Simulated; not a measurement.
# The substitutional impurity Rb_Al in AlN (P6_3mc) at charge −2

One charge state (−2) of a substitutional impurity in AlN (P6_3mc), run in a cell of 72 host atoms with 1 Al taken out and 1 Rb put in.

Calculated with an electronic-structure code; plane-wave PAW DFT, r2SCAN; relaxation and single points of a defect supercell at fixed charge in a uniform background.

## Step 1: The starting structure

The cell holds 72 atoms: 35 Al, 36 N and 1 Rb. Its edges and angles: a = 9.320 Å, b = 9.320 Å, c = 9.956 Å, α = 90.0°, β = 90.0°, γ = 120.0°. It derives from AlN (space group P6_3mc). Nearest the centre at fractional (0.444, 0.556, 0.500): Rb34 at 0.00 Å, N11 at 1.89 Å, N43 at 1.89 Å, N35 at 1.89 Å, N40 at 1.90 Å, Al9 at 3.07 Å, Al13 at 3.07 Å, Al41 at 3.07 Å. The cell carries charge −2.

Structure file:

```xyz
72
Lattice="9.3196 0.0000 0.0000 -4.6598 8.0710 0.0000 0.0000 0.0000 9.9565" Properties=species:S:1:pos:R:3 pbc="T T T"
Al    1.5533    0.8968    2.4852
Al    0.0000    1.7936    4.9743
N     1.5533    0.8968    4.3848
N     0.0000    1.7936    1.8957
Al    1.5533    0.8968    7.4634
Al    0.0000    1.7936    9.9525
N     1.5533    0.8968    9.3631
N     0.0000    1.7936    6.8739
Al    0.0000    3.5871    2.4852
Al   -1.5533    4.4839    4.9743
N     0.0000    3.5871    4.3848
N    -1.5533    4.4839    1.8957
Al    0.0000    3.5871    7.4634
Al   -1.5533    4.4839    9.9525
N     0.0000    3.5871    9.3631
N    -1.5533    4.4839    6.8739
Al   -1.5533    6.2774    2.4852
Al   -3.1065    7.1742    4.9743
N    -1.5533    6.2774    4.3848
N    -3.1065    7.1742    1.8957
Al   -1.5533    6.2774    7.4634
Al   -3.1065    7.1742    9.9525
N    -1.5533    6.2774    9.3631
N    -3.1065    7.1742    6.8739
Al    4.6598    0.8968    2.4852
Al    3.1065    1.7936    4.9743
N     4.6598    0.8968    4.3848
N     3.1065    1.7936    1.8957
Al    4.6598    0.8968    7.4634
Al    3.1065    1.7936    9.9525
N     4.6598    0.8968    9.3631
N     3.1065    1.7936    6.8739
Al    3.1065    3.5871    2.4852
Rb    1.5533    4.4839    4.9743
N     3.1065    3.5871    4.3848
N     1.5533    4.4839    1.8957
Al    3.1065    3.5871    7.4634
Al    1.5533    4.4839    9.9525
N     3.1065    3.5871    9.3631
N     1.5533    4.4839    6.8739
Al    1.5533    6.2774    2.4852
Al    0.0000    7.1742    4.9743
N     1.5533    6.2774    4.3848
N     0.0000    7.1742    1.8957
Al    1.5533    6.2774    7.4634
Al    0.0000    7.1742    9.9525
N     1.5533    6.2774    9.3631
N     0.0000    7.1742    6.8739
Al    7.7663    0.8968    2.4852
Al    6.2130    1.7936    4.9743
N     7.7663    0.8968    4.3848
N     6.2130    1.7936    1.8957
Al    7.7663    0.8968    7.4634
Al    6.2130    1.7936    9.9525
N     7.7663    0.8968    9.3631
N     6.2130    1.7936    6.8739
Al    6.2130    3.5871    2.4852
Al    4.6598    4.4839    4.9743
N     6.2130    3.5871    4.3848
N     4.6598    4.4839    1.8957
Al    6.2130    3.5871    7.4634
Al    4.6598    4.4839    9.9525
N     6.2130    3.5871    9.3631
N     4.6598    4.4839    6.8739
Al    4.6598    6.2774    2.4852
Al    3.1065    7.1742    4.9743
N     4.6598    6.2774    4.3848
N     3.1065    7.1742    1.8957
Al    4.6598    6.2774    7.4634
Al    3.1065    7.1742    9.9525
N     4.6598    6.2774    9.3631
N     3.1065    7.1742    6.8739
```

Screening for the image-charge correction: ε∞ = (4.49, 4.49, 4.72), ε0 = (8.15, 8.15, 9.65), computed on the host (DFPT, PBEsol, on the r2SCAN cell), and a cell off the functional's own equilibrium shifts the ionic part.

The cell's shortest repeat is 9.3 Å.

## Step 2: Geometry, r2SCAN

Each atom starts 0.05 Å or so off its site in a random direction: a symmetric start keeps its symmetry, and would miss off-centre moves and Jahn–Teller distortions. Forces are taken at one point at (¼, ¼, ¼). The cell holds 2 electrons more than the neutral one, with a uniform background that keeps it neutral on the whole.

qm2.relax/input.yaml reads:

```yaml
crystal:
  lattice:
    - [9.31956554, 9.0e-08, 0.0]
    - [-4.65978284, 8.07098046, 0.0]
    - [0.0, 0.0, 9.95647772]
  atoms:
    - { symbol: Al, position: [0.22222222, 0.11111111, 0.24960167] }
    - { symbol: Al, position: [0.11111111, 0.22222222, 0.49960167] }
    - { symbol: "N", position: [0.22222222, 0.11111111, 0.44039833] }
    - { symbol: "N", position: [0.11111111, 0.22222222, 0.19039833] }
    - { symbol: Al, position: [0.22222222, 0.11111111, 0.74960167] }
    - { symbol: Al, position: [0.11111111, 0.22222222, 0.99960167] }
    - { symbol: "N", position: [0.22222222, 0.11111111, 0.94039833] }
    - { symbol: "N", position: [0.11111111, 0.22222222, 0.69039833] }
    - { symbol: Al, position: [0.22222222, 0.44444444, 0.24960167] }
    - { symbol: Al, position: [0.11111111, 0.55555556, 0.49960167] }
    - { symbol: "N", position: [0.22222222, 0.44444444, 0.44039833] }
    - { symbol: "N", position: [0.11111111, 0.55555556, 0.19039833] }
    - { symbol: Al, position: [0.22222222, 0.44444444, 0.74960167] }
    - { symbol: Al, position: [0.11111111, 0.55555556, 0.99960167] }
    - { symbol: "N", position: [0.22222222, 0.44444444, 0.94039833] }
    - { symbol: "N", position: [0.11111111, 0.55555556, 0.69039833] }
    - { symbol: Al, position: [0.22222222, 0.77777778, 0.24960167] }
    - { symbol: Al, position: [0.11111111, 0.88888889, 0.49960167] }
    - { symbol: "N", position: [0.22222222, 0.77777778, 0.44039833] }
    - { symbol: "N", position: [0.11111111, 0.88888889, 0.19039833] }
    - { symbol: Al, position: [0.22222222, 0.77777778, 0.74960167] }
    - { symbol: Al, position: [0.11111111, 0.88888889, 0.99960167] }
    - { symbol: "N", position: [0.22222222, 0.77777778, 0.94039833] }
    - { symbol: "N", position: [0.11111111, 0.88888889, 0.69039833] }
    - { symbol: Al, position: [0.55555556, 0.11111111, 0.24960167] }
    - { symbol: Al, position: [0.44444444, 0.22222222, 0.49960167] }
    - { symbol: "N", position: [0.55555556, 0.11111111, 0.44039833] }
    - { symbol: "N", position: [0.44444444, 0.22222222, 0.19039833] }
    - { symbol: Al, position: [0.55555556, 0.11111111, 0.74960167] }
    - { symbol: Al, position: [0.44444444, 0.22222222, 0.99960167] }
    - { symbol: "N", position: [0.55555556, 0.11111111, 0.94039833] }
    - { symbol: "N", position: [0.44444444, 0.22222222, 0.69039833] }
    - { symbol: Al, position: [0.55555556, 0.44444444, 0.24960167] }
    - { symbol: Rb, position: [0.44444444, 0.55555556, 0.49960167] }
    - { symbol: "N", position: [0.55555556, 0.44444444, 0.44039833] }
    - { symbol: "N", position: [0.44444444, 0.55555556, 0.19039833] }
    - { symbol: Al, position: [0.55555556, 0.44444444, 0.74960167] }
    - { symbol: Al, position: [0.44444444, 0.55555556, 0.99960167] }
    - { symbol: "N", position: [0.55555556, 0.44444444, 0.94039833] }
    - { symbol: "N", position: [0.44444444, 0.55555556, 0.69039833] }
    - { symbol: Al, position: [0.55555556, 0.77777778, 0.24960167] }
    - { symbol: Al, position: [0.44444444, 0.88888889, 0.49960167] }
    - { symbol: "N", position: [0.55555556, 0.77777778, 0.44039833] }
    - { symbol: "N", position: [0.44444444, 0.88888889, 0.19039833] }
    - { symbol: Al, position: [0.55555556, 0.77777778, 0.74960167] }
    - { symbol: Al, position: [0.44444444, 0.88888889, 0.99960167] }
    - { symbol: "N", position: [0.55555556, 0.77777778, 0.94039833] }
    - { symbol: "N", position: [0.44444444, 0.88888889, 0.69039833] }
    - { symbol: Al, position: [0.88888889, 0.11111111, 0.24960167] }
    - { symbol: Al, position: [0.77777778, 0.22222222, 0.49960167] }
    - { symbol: "N", position: [0.88888889, 0.11111111, 0.44039833] }
    - { symbol: "N", position: [0.77777778, 0.22222222, 0.19039833] }
    - { symbol: Al, position: [0.88888889, 0.11111111, 0.74960167] }
    - { symbol: Al, position: [0.77777778, 0.22222222, 0.99960167] }
    - { symbol: "N", position: [0.88888889, 0.11111111, 0.94039833] }
    - { symbol: "N", position: [0.77777778, 0.22222222, 0.69039833] }
    - { symbol: Al, position: [0.88888889, 0.44444444, 0.24960167] }
    - { symbol: Al, position: [0.77777778, 0.55555556, 0.49960167] }
    - { symbol: "N", position: [0.88888889, 0.44444444, 0.44039833] }
    - { symbol: "N", position: [0.77777778, 0.55555556, 0.19039833] }
    - { symbol: Al, position: [0.88888889, 0.44444444, 0.74960167] }
    - { symbol: Al, position: [0.77777778, 0.55555556, 0.99960167] }
    - { symbol: "N", position: [0.88888889, 0.44444444, 0.94039833] }
    - { symbol: "N", position: [0.77777778, 0.55555556, 0.69039833] }
    - { symbol: Al, position: [0.88888889, 0.77777778, 0.24960167] }
    - { symbol: Al, position: [0.77777778, 0.88888889, 0.49960167] }
    - { symbol: "N", position: [0.88888889, 0.77777778, 0.44039833] }
    - { symbol: "N", position: [0.77777778, 0.88888889, 0.19039833] }
    - { symbol: Al, position: [0.88888889, 0.77777778, 0.74960167] }
    - { symbol: Al, position: [0.77777778, 0.88888889, 0.99960167] }
    - { symbol: "N", position: [0.88888889, 0.77777778, 0.94039833] }
    - { symbol: "N", position: [0.77777778, 0.88888889, 0.69039833] }
  host:
    repeats: [3, 3, 2]
    atoms:
      - { symbol: Al, position: [0.66666667, 0.33333333, 0.49920333] }
      - { symbol: Al, position: [0.33333333, 0.66666667, 0.99920333] }
      - { symbol: "N", position: [0.66666667, 0.33333333, 0.88079667] }
      - { symbol: "N", position: [0.33333333, 0.66666667, 0.38079667] }
total_charge: -2
basis:
  ecutwfc: 500
  xc_grid: 2
hamiltonian:
  xc: r2scan
  pseudopotentials: { kind: paw, paw: { folder: soft_1 } }
kpoints:
  mp_grid: { grid: [1, 1, 1], shift: [0.25, 0.25, 0.25] }
scf:
  occupations: { method: fixed }
  max_iter: 60
output:
  forces: true
  charged_corrections:
    epsilon: [4.49, 4.49, 4.72]
    static_epsilon: [8.15, 8.15, 9.65]
    defect_position: [0.444444, 0.555556, 0.499602]
relax:
  f_tol: 0.02
  max_steps: 80
  random_displacement: { amplitude: 0.05, seed: 5221 }
checkpoint:
  write: "../qm2.relax.run"
  compress: false
  write_wavefunctions: true
  write_every: 100000
```

Launch:

```console
> dft run input.yaml --threads 4 --pin off --max-ram 15073MiB --backend cpu --events-out ev --progress --plain --runs-dir out
```

Numbers of over 12 decimals in the logs are rounded to 6 here.

The log of the run:

```text
[... repeated set-up lines and file paths are left out, and long positions are rounded to six places ...]
Engine: dft, aarch64-unknown-linux-gnu
Pseudopotentials: kind: paw
Pseudopotential: Al, paw, valence charge 3, recommended cutoff 500 eV (meta_gga), soft_1/Al.paw
Pseudopotential: N, paw, valence charge 5, recommended cutoff 500 eV (meta_gga), soft_1/N.paw
Pseudopotential: Rb, paw, valence charge 9, recommended cutoff 500 eV (meta_gga), soft_1/Rb.paw
Functional definition: r2SCAN
  parameter k0 = 0.174
  parameter k1 = 0.065
  parameter a1 = 4.9479
  exchange = r2scan_x(k0 = k0, k1 = k1, a1 = a1)
  correlation = r2scan_c
Crystal: 72 atoms, lattice volume = 748.907 Å³
Basis set: ecut = 500 eV, 18913 PW (Γ), exchange–correlation on 144×144×150 points (8 copies of the dense FFT grid, shifted against one another)
Bands: 220, of which v1, the nominal top of the filled ones, is band 148 counted from 1 (147 counted from 0)
Symmetry: 1 space group operations
k-points: 1
Non-local potential: Al, projectors of the file, l = 0: 2, l = 1: 2, l = 2: 1
Non-local potential: N, projectors of the file, l = 0: 2, l = 1: 2, l = 2: 1
Non-local potential: Rb, projectors of the file, l = 0: 3, l = 1: 2, l = 2: 2
PAW form: soft (Blöchl's): semilocal exchange-correlation on the pseudo side does not see the compensation charge
PAW frozen core: Al, regenerated for the run's functional (the file was generated under x = pbe(κ = 0.804, μ = 0.219515), c = pbe(β = 0.066725))
PAW frozen core: N, regenerated for the run's functional (the file was generated under x = pbe(κ = 0.804, μ = 0.219515), c = pbe(β = 0.066725))
PAW frozen core: Rb, regenerated for the run's functional (the file was generated under x = pbe(κ = 0.804, μ = 0.219515), c = pbe(β = 0.066725))
PAW one-centre angular grid: Al, 302 points (default); XC on 160 Gauss nodes
PAW one-centre angular grid: N, 302 points (default); XC on 160 Gauss nodes
PAW one-centre angular grid: Rb, 302 points (default); XC on 160 Gauss nodes
Initial density: superposition of atomic densities (chi_scale 0.1, normalization cell, long waves kept (reshape's long-wave potential 0.19 eV rms))
Initial wavefunctions: pseudopotential atomic-orbital guess
Functional: x = r2scan, c = r2scan; τ floored in thin density (d = 2e-4 eV/Å³)
SCF iter   1: F=—  HF=-36160.253375 eV  |F-HF|=—  |Δ(HF+E_count)|=         —  Δρ=1.31e-1  dr2=1.77e2  dr2_τ=1.96e1  ethr=3.10e-3  ⟨swp⟩=5.0  Hψ=756  notcnv=0  defer=69
preconditioner: auto → Resta (q_TF=auto, 2.337 Å⁻¹)  ε∞=3.3  [insulator: Δε(μ)=5.536 eV  Ē_g=15.229 eV  n_scr=162 (ndim 8)  ℏωp=23.3 eV  f_vac=0.000  ε∞_Penn≈3.3]
SCF iter   2: F=—  HF=-36118.392428 eV  |F-HF|=—  |Δ(HF+E_count)|=    4.19e1  Δρ=4.72e-2  dr2=1.38e1  dr2_τ=3.64e0  ethr=3.10e-3  ⟨swp⟩=3.0  Hψ=388  notcnv=0  defer=68
SCF iter   3: F=—  HF=-36121.251316 eV  |F-HF|=—  |Δ(HF+E_count)|=    2.86e0  Δρ=2.36e-2  dr2=2.87e0  dr2_τ=1.69e-1  ethr=3.10e-3  ⟨swp⟩=3.0  Hψ=380  notcnv=0  defer=68
SCF iter   4: F=—  HF=-36121.524615 eV  |F-HF|=—  |Δ(HF+E_count)|=   2.73e-1  Δρ=3.38e-3  dr2=6.79e-2  dr2_τ=1.70e-2  ethr=9.70e-4  ⟨swp⟩=3.0  Hψ=365  notcnv=0  defer=68
SCF iter   5: F=—  HF=-36121.531056 eV  |F-HF|=—  |Δ(HF+E_count)|=   6.44e-3  Δρ=1.47e-3  dr2=1.84e-2  dr2_τ=2.73e-3  ethr=2.29e-5  ⟨swp⟩=3.0  Hψ=303  notcnv=0  defer=70
SCF iter   6: F=—  HF=-36121.528436 eV  |F-HF|=—  |Δ(HF+E_count)|=   2.62e-3  Δρ=4.30e-4  dr2=1.13e-3  dr2_τ=1.20e-4  ethr=6.20e-6  ⟨swp⟩=2.0  Hψ=284  notcnv=0  defer=70
SCF iter   7: F=—  HF=-36121.528278 eV  |F-HF|=—  |Δ(HF+E_count)|=   1.58e-4  Δρ=1.35e-4  dr2=1.21e-4  dr2_τ=1.59e-5  ethr=3.83e-7  ⟨swp⟩=2.0  Hψ=334  notcnv=0  defer=70
SCF iter   8: F=—  HF=-36121.528286 eV  |F-HF|=—  |Δ(HF+E_count)|=   8.13e-6  Δρ=3.74e-5  dr2=1.10e-5  dr2_τ=1.35e-6  ethr=4.09e-8  ⟨swp⟩=2.0  Hψ=297  notcnv=0  defer=70
SCF iter   9: F=-36121.528287 eV  HF=-36121.528287 eV  |F-HF|=8.14e-8  |Δ(HF+E_count)|=   9.95e-7  Δρ=7.63e-6  dr2=3.84e-7  dr2_τ=5.97e-8  ethr=3.38e-9  ⟨swp⟩=4.0  Hψ=524  notcnv=0
SCF 1 converged in 9 iterations: F = -36121.528287 eV  dr2 = 3.84e-7
  greatest PAW one-centre occupation: 0.984 electrons in one spin orbital (limit 2), on the Rb atom at site 33 (counted from 0), in its partial waves of l = 0
relax step   1: F+E_penalty+E_count = -36121.52828688 eV  Δ(F+E_penalty+E_count) = +0.000e0 eV  max|allowed force component| = 1.385e1 eV/Å  Δτ_max = 0.0000 Å  (9 SCF iters, dr2 threshold 1.00e-5 eV, accepted)
[...]
relax step   2: F+E_penalty+E_count = -36130.38465157 eV  Δ(F+E_penalty+E_count) = -8.856e0 eV  max|allowed force component| = 7.704e0 eV/Å  Δτ_max = 0.1946 Å  (6 SCF iters, dr2 threshold 1.00e-4 eV, accepted)
relax step   3: F+E_penalty+E_count = -36134.56537775 eV  Δ(F+E_penalty+E_count) = -4.181e0 eV  max|allowed force component| = 2.832e0 eV/Å  Δτ_max = 0.1949 Å  (6 SCF iters, dr2 threshold 1.00e-4 eV, accepted)
relax step   4: F+E_penalty+E_count = -36135.72477486 eV  Δ(F+E_penalty+E_count) = -1.159e0 eV  max|allowed force component| = 7.953e-1 eV/Å  Δτ_max = 0.1966 Å  (6 SCF iters, dr2 threshold 1.00e-4 eV, accepted)
relax step   5: F+E_penalty+E_count = -36135.91770674 eV  Δ(F+E_penalty+E_count) = -1.929e-1 eV  max|allowed force component| = 8.260e-1 eV/Å  Δτ_max = 0.1144 Å  (6 SCF iters, dr2 threshold 4.99e-5 eV, accepted)
relax step   6: F+E_penalty+E_count = -36135.97235765 eV  Δ(F+E_penalty+E_count) = -5.465e-2 eV  max|allowed force component| = 3.738e-1 eV/Å  Δτ_max = 0.1299 Å  (5 SCF iters, dr2 threshold 5.38e-5 eV, accepted)
relax step   7: F+E_penalty+E_count = -36135.97940715 eV  Δ(F+E_penalty+E_count) = -7.050e-3 eV  max|allowed force component| = 2.797e-1 eV/Å  Δτ_max = 0.0347 Å  (4 SCF iters, dr2 threshold 2.86e-5 eV, accepted)
relax step   8: F+E_penalty+E_count = -36135.98437784 eV  Δ(F+E_penalty+E_count) = -4.971e-3 eV  max|allowed force component| = 5.495e-2 eV/Å  Δτ_max = 0.0336 Å  (4 SCF iters, dr2 threshold 1.60e-5 eV, accepted)
relax step   9: F+E_penalty+E_count = -36135.98461948 eV  Δ(F+E_penalty+E_count) = -2.416e-4 eV  max|allowed force component| = 2.667e-2 eV/Å  Δτ_max = 0.0047 Å  (5 SCF iters, accepted)
[...]
relax step  10: F+E_penalty+E_count = -36135.98473761 eV  Δ(F+E_penalty+E_count) = -1.181e-4 eV  max|allowed force component| = 5.036e-3 eV/Å  Δτ_max = 0.0009 Å  (5 SCF iters, accepted)
NSCF: frozen V_eff on 1 k-points
the band table was solved once a step of the walk had ended and its energy, with any forces and stress, was formed, with the checks that follow a solve (1195 applications of the Hamiltonian). They found nothing against the state; [...]
iter 1 solved again at ethr=4.18e-12 eV; its pass at ethr=3.10e-3 eV (dr2=1.24e-8 eV) is discarded
SCF iter   1: F=—  HF=-36135.984738 eV  |F-HF|=—  |Δ(HF+E_count)|=         —  Δρ=1.28e-6  dr2=1.24e-8  dr2_τ=1.88e-9  ethr=4.18e-12  ⟨swp⟩=1.0  Hψ=610  notcnv=0
SCF iter   2: F=-36135.984738 eV  HF=-36135.984738 eV  |F-HF|=4.95e-10  |Δ(HF+E_count)|=   1.41e-9  Δρ=4.28e-7  dr2=1.36e-9  dr2_τ=3.27e-10  ethr=4.18e-12  ⟨swp⟩=3.0  Hψ=488  notcnv=0
SCF 11 converged in 2 iterations: F = -36135.984738 eV  dr2 = 1.36e-9
NSCF: frozen V_eff on 1 k-points
the band table was solved once a step of the walk had ended and its energy, with any forces and stress, was formed, with the checks that follow a solve (782 applications of the Hamiltonian). They found nothing against the state; [...]
SCF converged after 2 iterations
Free energy (F): -36135.984738 eV
Harris-Foulkes:  -36135.984738 eV  (|F-HF|=4.95e-10)
Internal energy: -36135.984738 eV  (E = F + TS)
E sigma→0 (E₀):  -36135.984738 eV
Fermi energy:    8.525147 eV
--- Per-component energies (eV) ---
  E_band       = 438.334921
  E_kinetic    = 5899.827566
  E_local      = -7954.854096  (includes V_loc(G=0)·N_el)
  E_nonlocal   = 1760.958467
  E_hartree    = 2912.386944
  E_xc         = -3579.084468
  E_vxc        = -4395.120092  (∫ρ·V_xc dr)
  E_paw        = -23950.298589  (= ΣΔE_a)
  E_vpaw       = -931.395195  (= ΣTr[D̂ρ^β])
  E_aug_tail   = 0.000342  (compensation charges beyond the density's cutoff)
  E_vtau       = 234.144010  (kinetic-family band-sum trace: ∫τ·v_τ [+ j·A + Jᵃ·Aᵃ] dr)
  E_ewald      = -11221.605860
  E_core_change = -3.315044  (= ΣΔE_core)
  E_smearing   = -0.000000  (= −TS)
  E_closure    = -0.000000  (closes the sum)
  E_deformation_potential = -35.107392  (in the stress; not in F)
  Σ components = -36135.984738   (vs F -36135.984738, Δ=0.00e0)
--- Forces (eV/Å), atoms counted from 1 ---
  atom   1  Al     0.00008386     0.00030154    -0.00116080
  atom   2  Al    -0.00026926     0.00004873     0.00081394
  [... 6 atoms left out ...]
  atom   9  Al    -0.00082689    -0.00062659     0.00065357
  [... 1 atom left out ...]
  atom  11  N      0.00035015     0.00066676     0.00376752
  [... 1 atom left out ...]
  atom  13  Al    -0.00120312    -0.00030463     0.00240287
  [... 20 atoms left out ...]
  atom  34  Rb     0.00159958    -0.00085415    -0.00437844
  atom  35  N     -0.00031855     0.00024958     0.00477516
  [... 1 atom left out ...]
  atom  37  Al    -0.00002336    -0.00033668     0.00291785
  [... 2 atoms left out ...]
  atom  40  N     -0.00046134     0.00015823     0.00005121
  atom  41  Al     0.00014472     0.00095058     0.00013300
  [... 1 atom left out ...]
  atom  43  N     -0.00022023    -0.00079201     0.00420434
  [... 1 atom left out ...]
  atom  45  Al    -0.00062049     0.00081881     0.00271518
  [... 27 atoms left out ...]
  max |Σ_I F_I| component: 4.70e-2 eV/Å
--- Charged-cell corrections in eV (Makov–Payne, q = -2.000 e, ε = [8.150, 8.150, 9.650]) ---
  F (periodic)     = -36135.984738  (uncorrected; the corrections below are reported, never added to it)
  E_corr1          = +1.051110  (monopole, q²α_M/2ε̄L, of the cell on which ε is isotropic)
  F Makov-Payne    = -36134.933628  (F + E_corr1; no measured alignment; for a localised charge, not one spread in a band: unchecked)
  no potential alignment in this run, which stands beside a crystal: run the host's input off dft write-host-input, and read the two finished runs by dft place-levels (neither reads a slab, a wire or a sheet, whose cell leaves a vacuum)
--- Band table (eV) ---
  k-point 0: bands = ["-17.5047", "-8.7141", "-8.4243", "-8.3600", [... 212 left out ...] "18.2682", "18.3662", "18.4960", "18.6185"]
--- Relaxed structure (10 steps of the walk, 10 accepted, 0 SCFs on fresh bases) ---
  F+E_penalty+E_count = -36135.98473761 eV   max|allowed force component| = 5.036e-3 eV/Å
  atoms:
    - { symbol: Al, position: [0.222568, 0.110991, 0.249832] }
    - { symbol: Al, position: [0.108590, 0.223654, 0.495219] }
    [... 6 atoms left out ...]
    - { symbol: Al, position: [0.220011, 0.443358, 0.241367] }
    [... 1 atom left out ...]
    - { symbol: N, position: [0.176949, 0.422013, 0.418872] }
    [... 1 atom left out ...]
    - { symbol: Al, position: [0.216767, 0.441679, 0.764845] }
    [... 20 atoms left out ...]
    - { symbol: Rb, position: [0.445417, 0.555073, 0.524501] }
    - { symbol: N, position: [0.578569, 0.421766, 0.418753] }
    [... 1 atom left out ...]
    - { symbol: Al, position: [0.558733, 0.441620, 0.764878] }
    [... 2 atoms left out ...]
    - { symbol: N, position: [0.444864, 0.555487, 0.770951] }
    - { symbol: Al, position: [0.557012, 0.780355, 0.241352] }
    [... 1 atom left out ...]
    - { symbol: N, position: [0.578427, 0.823529, 0.418837] }
    [... 1 atom left out ...]
    - { symbol: Al, position: [0.558661, 0.783592, 0.764842] }
    [... 27 atoms left out ...]
```

Wall time 2.1 min (4 threads of Arm Neoverse V1, shared host); peak memory 1.6 GiB.

(Part 1 of 2 ends here.)

[Logs are printed without paths, hosts, clocks, repeated set-up lines and the standing remarks that a program may print on its own settings, such as how far it seeks lower states.]

[Hosts, paths, dates, database ids (printed as entryN), source tags and the programs' standing remarks are cut or masked in the printed files.]

[A defect's name tells the site on which it was built; relaxed atoms can leave that site.]

[For some hosts the program warned that the k-mesh of the response run may be too coarse for force constants and the static dielectric constant; such warnings are not shown here.]
